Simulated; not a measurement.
# vanadium_Li (+1) in a 56-atom cell of LiMgVO4 (Cmcm), part 2 of 3

Aim: the structure, spin and electronic states of vanadium_Li in LiMgVO4 (Cmcm) with charge +1. The model is a cell of 56 host atoms with 1 Li taken out and 1 V put in.

Plane-wave PAW DFT, PBEsol; relaxation and single points of a defect supercell at fixed charge in a uniform background.

So far: Starting point; Relaxing the atoms, PBEsol.

### Step 3. Levels and charges at this geometry

Level of this step: plane-wave PAW DFT, PBEsol; single point of a charged defect supercell on the structure relaxed with PBEsol.

Defect states can disperse in a cell of this size, so the energy is taken again at a 2×2×2 shifted mesh, on the relaxed structure. This run also reports how far each state near the gap is spread, and the spin density at the nuclei.

The sampling is now a 2×2×2 shifted mesh.

qp1_M1.point/input.yaml reads:

```yaml
crystal:
  checkpoint: "../qp1_M1.relax.run"
  host: checkpoint
total_charge: 1
basis:
  ecutwfc: 420
  xc_grid: 2
hamiltonian:
  xc: pbesol
kpoints:
  mp_grid: { grid: [2, 2, 2], shift: [0.5, 0.5, 0.5] }
magnetization:
  spin_polarized: true
  initial_magnetization: 1
  spin_locking: { lock_magnetization: hard }
scf:
  occupations: { method: fermi_dirac, width: 0.01 }
  max_iter: 80
output:
  forces: true
  eigenvalues: true
  charged_corrections:
    epsilon: [3.63, 3.69, 3.6]
    static_epsilon: [12.15, 8.58, 7.38]
    defect_position: [0.543823, 0.706177, 0.293823]
  eigenstates: { localisation: true }
  populations: true
  efg: {}
  band_densities: [{ bands: [v1, v1] }, { bands: [c1, c1] }]
  write_density: true
  write_potential: true
  volumetric_format: npy
checkpoint:
  read: "../qp1_M1.relax.run"
  write: "../qp1_M1.point.run"
  compress: false
  write_wavefunctions: false
  write_every: 100000
```

Run with:

```
dft run input.yaml --threads 4 --pin off --max-ram 7536MiB --backend cpu --events-out ev --progress --plain --runs-dir out
```

Numbers of over 12 decimals in the logs are rounded to 6 here.

The log of the run:

```text
[...]
crystal.checkpoint: the structure is that of <dir>, a `relax` run, at its step 6: its result, under pbesol at a charge of 1 e; 56 atoms read, 0 with a starting moment; crystal.structure_sha256 for this input is
[...]
Crystal: 56 atoms, lattice volume = 599.453 Å³
Basis set: ecut = 420 eV, 11639 PW (Γ), exchange–correlation on 144×120×144 points (8 copies of the dense FFT grid, shifted against one another)
Bands: 261, of which v1, the nominal top of the filled ones, is band 205 counted from 1 (204 counted from 0)
Symmetry: 1 space group operations
[...]
k-points: 4 of 8 (time reversal used)
[...]
Stability of the state it starts from, as read at its close in the collinear treatment: not read negative (Ritz values of 1 − χ₀K, real part plus size of imaginary part, from 0.99 to 1.1, by its mixing steps under no symmetry); [...]
Starting moments: Σ|m| = 1 μB on 56 of 56 sites; this step starts from the density that it was given
[...]
iter 1 solved again at ethr=2.37e-7 eV; its pass at ethr=3.10e-3 eV (dr2=9.71e-4 eV) is discarded
[...]
SCF iter  13: F=-60699.611380 eV  HF=-60699.611380 eV  |F-HF|=2.11e-8  |Δ(HF+E_count)|=   6.08e-9  Δρ=1.41e-6 (↑1.41e-6 ↓5.58e-7)  dr2=2.38e-8  dr2_m=2.13e-9  M=1.000 μB ∫|m|=1.716 μB  ethr=2.58e-12  ⟨swp⟩=6.1  Hψ=9297  notcnv=0
SCF 1 converged in 13 iterations: F = -60699.611380 eV  dr2 = 2.38e-8
[...]
SCF converged after 13 iterations
[...]
Magnetization: 1.0000 μB (205.0000 up, 204.0000 down)
Absolute magnetization: 1.7178 μB (∫|ρ↑−ρ↓|, with the PAW one-centre terms)
[...]
Per-site moments (μB) at R_I (Å): [(9.448973329220965e-5, 0.796921), (-0.00033623, 0.776763), (-0.000335507, 0.776901), [... 53 left out ...]
Free energy (F): -60699.611380 eV
[...]
Internal energy: -60699.611377 eV  (E = F + TS)
E sigma→0 (E₀):  -60699.611379 eV
Entropy (-TS):   -0.000003 eV (-0.000 meV/atom)
Fermi energy:    8.402680 (↑ 8.402680, ↓ 8.449308) eV
[...]
--- Forces (eV/Å), atoms counted from 1 ---
  atom   1  Li    -0.00041893    -0.00166909    -0.00149472
  atom   2  Li     0.00190189    -0.00303160    -0.00208412
  [... 4 atoms left out ...]
  atom   7  V     -0.00971839     0.03339777    -0.00425096
  [... 10 atoms left out ...]
  atom  18  V      0.02453953    -0.01630522     0.02162739
  atom  19  V     -0.00301731    -0.01901879    -0.03505533
  [... 3 atoms left out ...]
  atom  23  V     -0.00624169    -0.00551352     0.00726233
  [... 1 atom left out ...]
  atom  25  O     -0.00210176     0.00523178    -0.00267988
  [... 3 atoms left out ...]
  atom  29  O      0.01139581     0.00467383     0.00490410
  [... 1 atom left out ...]
  atom  31  O     -0.02366282    -0.01362253     0.00203078
  [... 19 atoms left out ...]
  atom  51  O      0.01665424    -0.01140821    -0.00570131
  atom  52  O      0.02678002    -0.01025243    -0.00251307
  [... 2 atoms left out ...]
  atom  55  O     -0.00363957     0.00880197     0.00601945
  [... 1 atom left out ...]
  max |Σ_I F_I| component: 3.78e-5 eV/Å
--- PAW observables at the nuclei: V_zz in 10²¹ V/m², potentials from the cell's mean, atoms counted from 1 ---
  [... 12 lines on atoms farther from the defect left out ...]
  atom   7  V  V_zz =    -3.833457   η = 0.0456   by run symmetry: allowed
            electrostatic potential = -2687.660463 V   contact ρ = 65840.039855 e/Å³   contact ρ_s (e/Å³): all electrons -0.785992, valence +0.830941
  [... 20 lines on atoms farther from the defect left out ...]
  atom  18  V  V_zz =    +2.893724   η = 0.6271   by run symmetry: allowed
[...]
atom  19  V  V_zz =    +2.911552   η = 0.6302   by run symmetry: allowed
[...]
atom  23  V  V_zz =    -5.065202   η = 0.0101   by run symmetry: allowed
[...]
atom  25  O  V_zz =    -2.664734   η = 0.6351   by run symmetry: allowed
[...]
atom  29  O  V_zz =    +2.001034   η = 0.7592   by run symmetry: allowed
[...]
atom  31  O  V_zz =    +0.941369   η = 0.6510   by run symmetry: allowed
[...]
atom  51  O  V_zz =    +1.999635   η = 0.7500   by run symmetry: allowed
[...]
atom  52  O  V_zz =    +0.954660   η = 0.6622   by run symmetry: allowed
[...]
atom  55  O  V_zz =    -2.668561   η = 0.6328   by run symmetry: allowed
[...]
F Makov-Payne    = n/a  (the rows are of the electrons' constant alone; dft place-levels tells what screens the charge)
[...]
--- Band table (eV; the first three rows and the last of 8) ---
[...]
[... further k-points left out ...]
--- Löwdin populations: 56 sites ---
  site symbol       q [e]    m [muB]
     0     Li      2.2884     0.0011
     1     Li      2.2891    -0.0003
  [... 4 atoms left out ...]
     6      V     11.8725     0.9718
  [... 10 atoms left out ...]
    17      V     11.6899     0.1406
    18      V     11.6899     0.1400
  [... 3 atoms left out ...]
    22      V     11.7999    -0.2447
  [... 1 atom left out ...]
    24      O      6.6909    -0.0309
  [... 3 atoms left out ...]
    28      O      6.9017    -0.0005
  [... 1 atom left out ...]
    30      O      6.8465     0.0050
  [... 19 atoms left out ...]
    50      O      6.9014    -0.0005
    51      O      6.8473     0.0055
  [... 2 atoms left out ...]
    54      O      6.6911    -0.0308
  [... 1 atom left out ...]
  spilling = 0.005263 (of n_electrons = 409.000000)
--- Band densities, each state counted as filled ---
  window                                       electrons  max residual (eV)  cut levels
  bands: [v1, v1]                    1.000000 + 1.000000             1.2e-4           0
  bands: [c1, c1]                    1.000000 + 1.000000             1.2e-4           0
```

Wall time 2.8 min (4 threads of Arm Neoverse V1, shared host); peak memory 3.4 GiB; 10 min of CPU time.

Under PBEsol at a 2×2×2 shifted mesh the largest force component on this structure is 0.04 eV/Å.

From eigenstates.tsv, first k-point; energies on the run's zero. The participation number counts the atoms that a state is spread over, of 56; bands count from 0.

```tsv
spin	band	energy (eV)	occupation	participation	largest share on	share
down	198	5.140	1.00	21.3	O27	0.10
down	199	5.224	1.00	19.9	O54	0.13
down	200	5.335	1.00	22.1	O43	0.07
down	201	5.467	1.00	27.0	O56	0.07
down	202	5.604	1.00	17.3	O26	0.10
down	203	8.172	1.00	3.5	V23	0.40
down	204	8.740	0.00	6.1	V7	0.24
down	205	8.901	0.00	5.0	V18	0.31
down	206	9.046	0.00	5.9	V19	0.28
down	207	9.073	0.00	6.0	V18	0.29
down	208	9.276	0.00	9.5	V20	0.19
up	199	5.225	1.00	20.3	O54	0.12
up	200	5.333	1.00	22.1	O43	0.07
up	201	5.460	1.00	26.5	O56	0.07
up	202	5.599	1.00	17.5	O26	0.10
up	203	7.910	1.00	2.9	V7	0.55
up	204	8.284	1.00	3.0	V7	0.56
up	205	8.526	0.00	5.5	V7	0.33
up	206	8.764	0.00	5.7	V18	0.27
up	207	8.833	0.00	5.7	V19	0.28
up	208	9.228	0.00	13.8	V20	0.15
up	209	9.242	0.00	10.7	V19	0.18
```

Under PBEsol at the first k-point of a 2×2×2 shifted mesh, the highest filled state is spin up, spread over 3 of 56 atoms, and the lowest empty one, 0.24 eV above it, is spin up, spread over 6 of 56 atoms.

Valence electrons by atom (Löwdin), nearest atoms first, with the excess over far atoms of the same element, which can also hold differences between inequivalent host sites (the log counts sites from 0):

```tsv
atom	distance from the centre (Å)	electrons	excess
V7	0.17	11.873	0.190
O55	1.76	6.691	-0.134
O25	1.77	6.691	-0.134
O31	2.01	6.846	0.022
O52	2.01	6.847	0.023
V23	2.66	11.800	0.118
O51	3.04	6.901	0.077
O29	3.04	6.902	0.077
```

The largest moments in the atoms' spheres: V7 0.71, V23 -0.16, V18 0.10, V19 0.10, O25 -0.02, O55 -0.02 μB.

Isotropic hyperfine couplings from the contact spin densities (Fermi contact term with core polarisation, no dipolar part), the largest:

```tsv
atom	isotope	distance from the centre (Å)	contact spin density (e/Å³)	A (MHz)
V7	51V	0.17	-0.786	-137.1
V18	51V	3.15	-0.106	-18.5
V19	51V	3.14	-0.105	-18.4
V23	51V	2.66	0.0888	15.5
O25	17O	1.77	-0.0986	8.9
O55	17O	1.76	-0.0985	8.8
O31	17O	2.01	-0.0270	2.4
O52	17O	2.01	-0.0269	2.4
O39	17O	3.84	0.0148	-1.3
O44	17O	3.85	0.0148	-1.3
```

Spin density in the ac plane at fractional y = 0.706, through the centre, with atoms of V and Li and Mg and O within 0.45 Å of it.

Ten even steps from '0' (-0.10 × 1e-1 e/Å³) to '9' (9.51 × 1e-1 e/Å³), each cell a mean:
```
000000000000000000000000000000
000000000000000000000000000000
000000000000000000000000000000
000000000000000000000000000000
000000000000000000000000000000
000000000000000000000000000000
000000000000000000000000000000
000000000000000000000000000000
000000000000000000000000000000
000000000000000000000000000000
000000000000000000000000000000
000000000000000000000000000000
000000000000000000000000000000
000000000000011000000000000000
000000000000024200000000000000
000000000000003762000000000000
000000000000000498100000000000
000000000000000137510000000000
000000000000000001331000000000
000000000000000000011000000000
000000000000000000000000000000
000000000000000000000000000000
000000000000000000000000000000
000000000000000000000000000000
```
Columns run along a (10.6 Å), rows up along c (10.2 Å). Atoms in or near the plane, at fractional coordinates: V at (0.55, 0.30), Li at (0.54, 0.80), Mg at (0.25, 0.25), Mg at (0.25, 0.75), O at (0.99, 0.49), O at (0.99, 0.99), O at (0.51, 0.01), O at (0.50, 0.50).

Valence density in the ac plane at fractional y = 0.706, through the centre, with atoms of V and Li and Mg and O within 0.45 Å of it. It is the smooth field of the valence electrons, not physical close to the nuclei.

Values in units of 1e0 e/Å³, 13 rows by 16 columns, each cell a mean:
```
2.0 0.8 0.1 0.1 0.4 0.3 0.1 0.2 1.8 2.0 0.4 0.2 0.3 0.3 0.1 0.6
0.2 0.3 0.2 0.2 0.5 1.0 0.4 0.3 0.6 0.3 0.2 0.1 0.3 0.7 0.4 0.1
0.0 0.1 0.1 3.0 3.2 0.4 0.4 0.3 4.3 2.2 0.1 0.1 0.1 0.2 0.3 0.1
0.1 0.0 0.1 0.7 4.8 0.9 0.1 0.1 0.2 0.8 0.1 0.0 0.0 0.0 0.1 0.2
0.1 0.0 0.1 0.1 0.1 0.2 0.2 0.2 0.1 0.0 0.1 0.1 0.0 0.1 0.1 0.1
0.6 0.1 0.0 0.1 0.1 0.1 0.4 1.9 1.3 0.2 0.1 0.1 0.1 0.1 0.4 1.3
2.8 0.6 0.1 0.1 0.2 0.1 0.2 1.4 3.8 1.3 0.2 0.1 0.2 0.1 0.2 1.5
0.7 0.7 0.2 0.1 0.4 0.9 0.4 1.0 1.4 1.0 0.3 0.2 0.5 0.7 0.2 0.2
0.1 0.1 0.2 0.9 0.4 0.7 0.8 1.9 9.0 4.3 0.3 0.1 0.2 0.6 0.6 0.1
0.1 0.0 0.1 2.9 7.0 0.6 0.2 0.3 3.6 7.7 1.4 0.1 0.0 0.1 0.2 0.2
0.1 0.0 0.1 0.1 1.4 0.8 0.1 0.1 0.1 0.5 0.6 0.2 0.1 0.1 0.1 0.1
0.1 0.0 0.0 0.1 0.1 0.1 0.4 1.1 0.6 0.1 0.1 0.1 0.1 0.1 0.3 0.4
1.8 0.2 0.1 0.1 0.1 0.0 0.2 2.1 4.6 1.2 0.1 0.1 0.1 0.1 0.3 2.0
```
Columns run along a (10.6 Å), rows up along c (10.2 Å). Atoms in or near the plane, at fractional coordinates: V at (0.55, 0.30), Li at (0.54, 0.80), Mg at (0.25, 0.25), Mg at (0.25, 0.75), O at (0.99, 0.49), O at (0.99, 0.99), O at (0.51, 0.01), O at (0.50, 0.50).

Electrostatic potential energy in the ac plane at fractional y = 0.706, through the centre, with atoms of V and Li and Mg and O within 0.45 Å of it. With pseudopotentials it is smooth inside the atoms' cores, unlike the true potential.

Ten even steps from '0' (-28 eV) to '9' (12 eV), each cell a mean:
```
116999999999998400688999999996
767899999899999875788899999999
999887888778987789988899888999
999875467878984247899899988999
999985003789996202799999999889
899987200278998621489999999878
789998730048999975579999999976
789999975457899998889999999987
888999998778899999999999999999
999999999998877899999999999999
699999999999941269999999999853
059999999999971006899999999961
116999999999886202788999999996
767999999888865555788899899999
999888889767741136888899878999
999876568876751111588889988999
999985103788873122158899999889
899987200378997311026899999877
789998620047999852125899999976
788999974357899987657899999998
888999998778899999888999999999
999999999999865799999999999989
699999999999960038999999999853
059999999999983003899999999961
```
Columns run along a (10.6 Å; values clipped at the 3rd and 97th percentile), rows up along c (10.2 Å). Atoms in or near the plane, at fractional coordinates: V at (0.55, 0.30), Li at (0.54, 0.80), Mg at (0.25, 0.25), Mg at (0.25, 0.75), O at (0.99, 0.49), O at (0.99, 0.99), O at (0.51, 0.01), O at (0.50, 0.50).

[end of part 2 of 3]

[Logs are printed without paths, hosts, clocks, repeated set-up lines and the standing remarks that a program may print on its own settings, such as how far it seeks lower states.]

[Hosts, paths, dates, database ids (printed as entryN), source tags and the programs' standing remarks are cut or masked in the printed files.]

[A defect's name tells the site on which it was built; relaxed atoms can leave that site.]

[For some hosts the program warned that the k-mesh of the response run may be too coarse for force constants and the static dielectric constant; such warnings are not shown here.]
